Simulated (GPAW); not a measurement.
# Energy-loss spectra of SnS2 (Berndtite-2T) at finite momentum

What would EELS show for SnS2 (Berndtite-2T) at finite q? The cell comes from an older database entry, whose edges can differ from later determinations, mostly by under a per cent.

Method: DFT, LDA, plane-wave PAW (GPAW data sets), scalar-relativistic, RPA, finite momentum transfer, in GPAW 26.7.0.

The database entry behind the starting cell differs from later determinations by our own check (c about 0.5 % short), so it need not match the best structure at ambient conditions.

## 1. Starting point

It takes space group P-3m1 (No. 164, trigonal). Conventional cell: a = 3.639 Å, b = 3.639 Å, c = 5.868 Å, α = 90.00°, β = 90.00°, γ = 120.00°. Nearest to Sn lie 6 S at 2.56 Å. S has 3 Sn at 2.56 Å nearest. Farther neighbours and most contacts between anions are not listed.

## 2. Ground state

The self-consistent density comes first; it also tells whether there is a gap, which decides the occupations and the need for a Drude term.

This step: DFT, LDA, plane-wave PAW (GPAW data sets), scalar-relativistic, ground state (GPAW 26.7.0).

Input file gs.py:

```python
from ase import Atoms
from ase.dft.bandgap import bandgap
from gpaw import GPAW, PW, FermiDirac

atoms = Atoms(['Sn', 'S', 'S'],
              cell=[[3.639000000016, 0.000000000000, 0.000000000000],
                    [-1.819500000008, 3.151466444386, 0.000000000000],
                    [0.000000000000, 0.000000000000, 5.868000000000]],
              scaled_positions=[[0.000000000000, 0.000000000000, 0.000000000000],
                                [0.666666666667, 0.333333333333, 0.750000000000],
                                [0.333333333333, 0.666666666667, 0.250000000000]],
              pbc=[True, True, True])
atoms.calc = GPAW(mode=PW(450), xc='LDA', kpts={'size': (9, 9, 4), 'gamma': True},
                  occupations=FermiDirac(0.05), maxiter=150, txt='gs.txt')
print('energy (eV)', atoms.get_potential_energy())
print('Fermi level (eV)', atoms.calc.get_fermi_level())
print('valence electrons', atoms.calc.get_number_of_electrons())
print('gap (eV)', bandgap(atoms.calc, output=None)[0])
print('direct gap (eV)', bandgap(atoms.calc, direct=True, output=None)[0])
atoms.calc.write('gs.gpw')
```

Launch:

```console
$ OMP_NUM_THREADS=1 python gs.py
```

Numbers of over 12 decimals in the logs are rounded to 6 here.

What it wrote:

```text
__  _  _
 | _ |_)|_||  |
 |__||  | ||/\| - 26.7.0

Versions:
  Python: 3.12.14
  ASE:    3.29.0
  Numpy:  2.5.5
  Scipy:  1.18.1
  Libxc:  7.0.0

Input parameters:
  mode=PW(ecut=450.000000),
  kpts=MonkhorstPack(size=(9, 9, 4), gamma=True),
  maxiter=150,
  occupations=Occupations(name='fermi-dirac', width=0.05, fixmagmom=False),
  xc=XC(name='LDA')

Diagonalizing LCAO Hamiltonian
Converting LCAO to pw mode

[...]
|         15 |         9.827 |     0.000 |
|         16 |         9.827 |     0.000 |

Gap: 1.266 eV
Transition (v -> c):
  (s=0, k=0, n=12, [0.00, 0.00, 0.00]) -> (s=0, k=32, n=13, [0.44, 0.00, -0.25])
Direct/indirect transitions are different
Direct gap: 1.730 eV
Transition at: (s=0, k=0, n=12, [0.00, 0.00, 0.00])

--- standard output ---
energy (eV) -15.251086
Fermi level (eV) 5.215806
valence electrons 26.0
gap (eV) 1.265941
direct gap (eV) 1.730486
[key lines of the parts left out:]
Converged in 9 steps
Free energy:     -15.251086
dipole moment: (-6.096496, -10.559440, -19.661575)  # |e|*Ang
```

Wall time 20 s (1 thread of Arm Neoverse V1, shared host); peak memory 0.16 GiB.

Numbers from this step:

* energy: -15.25 eV
* Fermi energy: 5.216 eV
* gap on the k-mesh: 1.266 eV
* direct gap on the mesh: 1.730 eV
* electrons: 26

There is a gap, 1.27 eV on this mesh (points off the mesh can give less).

## 3. Bands for the response

The response needs many more empty bands than the density does.

This step: DFT, LDA, plane-wave PAW (GPAW data sets), scalar-relativistic, bands at fixed density (GPAW 26.7.0).

Input file nscf.py:

```python
from ase.dft.bandgap import bandgap
from gpaw import GPAW, FermiDirac

calc = GPAW('gs.gpw').fixed_density(kpts={'size': (12, 12, 12), 'gamma': True}, nbands=52, convergence={'bands': 46},
                                    occupations=FermiDirac(0.001), txt='nscf.txt')
print('gap (eV)', bandgap(calc, output=None)[0])
print('direct gap (eV)', bandgap(calc, direct=True, output=None)[0])
print('top band over the Fermi level (eV)', min(calc.get_eigenvalues(kpt=k)[45] for k in range(len(calc.get_ibz_k_points()))) - calc.get_fermi_level())
calc.write('full.gpw', mode='all')
```

Launch:

```console
$ OMP_NUM_THREADS=1 python nscf.py
```

What it wrote:

```text
Diagonalizing LCAO Hamiltonian
Converting LCAO to pw mode
convergence criteria:
- Maximum integral of absolute [eigenst]ate change: 4e-08 eV^2 / valence electron
maximum number of iterations: 150

SCF iterations
|iter     |      energy | eigst |  dens |
|iter:   1||             | +3.56 |       |
|iter:   2||             | +2.26 |       |
|iter:   3||             | +1.31 |       |
[...]
|iter:  11||             | -6.07 |       |
|iter:  12||             | -6.92 |       |
|iter:  13||             | -7.40c|       |
SCF steps: 13
  __  _  _
 | _ |_)|_||  |
 |__||  | ||/\| - 26.7.0

Versions:
  Python: 3.12.14
  ASE:    3.29.0
  Numpy:  2.5.5
  Scipy:  1.18.1
  Libxc:  7.0.0

Input parameters:
  mode=PW(ecut=450.000000),
  convergence={'bands': 46},
  gpts=array([18, 18, 30]),
  kpts=MonkhorstPack(size=(12, 12, 12), gamma=True),
  maxiter=150,
  nbands=52,
  occupations=Occupations(name='fermi-dirac', width=0.001, fixmagmom=False),
  parallel={},
  xc=XC(name='LDA')

--- standard output ---
gap (eV) 1.238831
direct gap (eV) 1.730486
top band over the Fermi level (eV) 28.155197
```

The job ended after 5.7 min (1 thread; peak memory 0.45 GiB).

Read-outs, printed or worked out from the files:

- gap on the k-mesh: 1.239 eV

## 4. Loss at finite momentum

At finite momentum transfer the loss function −Im 1/ε shows plasmons and single-particle transitions.

This step: DFT, LDA, plane-wave PAW (GPAW data sets), scalar-relativistic, RPA, finite momentum transfer (GPAW 26.7.0).

Input file eels.py:

```python
import numpy as np
from gpaw.response.df import DielectricFunction

df = DielectricFunction('full.gpw', frequencies={'type': 'nonlinear', 'domega0': 0.03, 'omega2': 8},
                        ecut=50,
                        eta=0.2,
                        nbands=46,
                        txt='df.txt')
for i, q_c in enumerate([[0.0833333333, 0.0833333333, 0.0000000000], [0.1666666667, 0.1666666667, 0.0000000000], [0.3333333333, 0.3333333333, 0.0000000000], [0.5000000000, 0.5000000000, 0.0000000000]]):
    df.get_eels_spectrum(xc='RPA', q_c=np.array(q_c), filename=f'eels_{i}.csv')
```

Launch:

```console
$ OMP_NUM_THREADS=1 python eels.py
```

What it wrote:

```text
Using integrator: PointIntegrator
NonLinearFrequencyDescriptor(from 0.000 to 52.232 eV, 471 points)
Nonperiodic BCs:  [False False False]
Using integrator: PointIntegrator
NonLinearFrequencyDescriptor(from 0.000 to 52.232 eV, 471 points)
Nonperiodic BCs:  [False False False]

Calculating chi0 body with:
    Ground state adapter containing:
    Number of spins: 1
    Number of kpoints: 1728
    Number of irreducible kpoints: 193
    Number of completely occupied states: 13
    Number of partially occupied states: 13

    Linear response parametrization:
    q_c: [0.0833333333, 0.0833333333, 0.0]
    Number of frequency points: 471
    Planewave cutoff: 50.0
    Number of bands: 46
    Number of planewaves: 48
    Broadening (eta): 0.2

Integrating chi0 body.

Symmetries of q_c:
    Direct symmetries (Uq -> q): 2
    Indirect symmetries (TUq -> q): 0
In total 2 allowed symmetries.

876 groups of equivalent kpoints. 49.305556% reduction.

Integral kind: spectral function
```

Run time: 4.1 min. Hardware: 1 thread; peak memory 0.31 GiB.

This step gave:

* centre of weight of the strongest loss peak in the window: 18.77 eV

The loss function −Im 1/ε(q,E) has structure finer than the step of the table below, so its rows give means over 1 eV, whole bins alone (the curve runs from 0 to 28.0 eV). Peaks (eV: height): q = 0.29 Å⁻¹ 18.2: 2.21, 27.6: 0.855; q = 0.58 Å⁻¹ 21.1: 1.86; q = 1.15 Å⁻¹ 23.9: 1.38.

The momentum lies along (0.50, 0.87, 0.00); shown as far as the bands summed reach, 28 eV. The loss function −Im 1/ε(q,E) by energy loss; means over each step:

| energy loss (eV) | q = 0.29 Å⁻¹ | q = 0.58 Å⁻¹ | q = 1.15 Å⁻¹ | q = 1.73 Å⁻¹ |
| --- | --- | --- | --- | --- |
| 1 | 0.00293 | 0.00337 | 0.00355 | 0.00161 |
| 2 | 0.0150 | 0.0177 | 0.0216 | 0.00762 |
| 3 | 0.0383 | 0.0572 | 0.0595 | 0.0184 |
| 4 | 0.0489 | 0.0581 | 0.0901 | 0.0376 |
| 5 | 0.0637 | 0.0520 | 0.0601 | 0.0502 |
| 6 | 0.0986 | 0.0899 | 0.0659 | 0.0824 |
| 7 | 0.135 | 0.118 | 0.112 | 0.114 |
| 8 | 0.220 | 0.188 | 0.175 | 0.105 |
| 9 | 0.299 | 0.340 | 0.205 | 0.109 |
| 10 | 0.327 | 0.373 | 0.229 | 0.124 |
| 11 | 0.399 | 0.375 | 0.316 | 0.154 |
| 12 | 0.507 | 0.453 | 0.396 | 0.227 |
| 13 | 0.666 | 0.554 | 0.421 | 0.239 |
| 14 | 0.825 | 0.675 | 0.480 | 0.293 |
| 15 | 0.990 | 0.756 | 0.504 | 0.356 |
| 16 | 1.38 | 0.944 | 0.453 | 0.358 |
| 17 | 1.84 | 1.19 | 0.468 | 0.347 |
| 18 | 2.18 | 1.48 | 0.589 | 0.395 |
| 19 | 1.98 | 1.69 | 0.698 | 0.452 |
| 20 | 1.82 | 1.83 | 0.784 | 0.434 |
| 21 | 1.66 | 1.83 | 0.831 | 0.438 |
| 22 | 1.28 | 1.53 | 0.944 | 0.523 |
| 23 | 0.907 | 1.23 | 1.16 | 0.561 |
| 24 | 0.657 | 0.933 | 1.32 | 0.654 |
| 25 | 0.541 | 0.722 | 1.28 | 0.645 |
| 26 | 0.590 | 0.724 | 1.26 | 0.631 |
| 27 | 0.728 | 0.779 | 1.11 | 0.694 |

## 5. Results

| Item | Value |
| --- | --- |
| centre of weight of the strongest loss peak in the window (loss at finite momentum, q = 0.29 per Å) | 18.8 eV |

**Reading.** At q = 0.29 Å⁻¹ the loss function has distinct maxima near 18.2 eV. Heights and fine structure depend on the k-mesh and the broadening typed. The window ends at 28 eV, and stronger loss can lie above it. Excitons are missing, and the LDA gap shifts the onset of loss.

[Machine, clock and banner lines and Python warnings are left out of the logs.]

[Logs are printed without paths, hosts, clocks, repeated set-up lines and the standing remarks that a program may print on its own settings, such as how far it seeks lower states.]

[Hosts, paths, dates, database ids (printed as entryN), source tags and the programs' standing remarks are cut or masked in the printed files.]
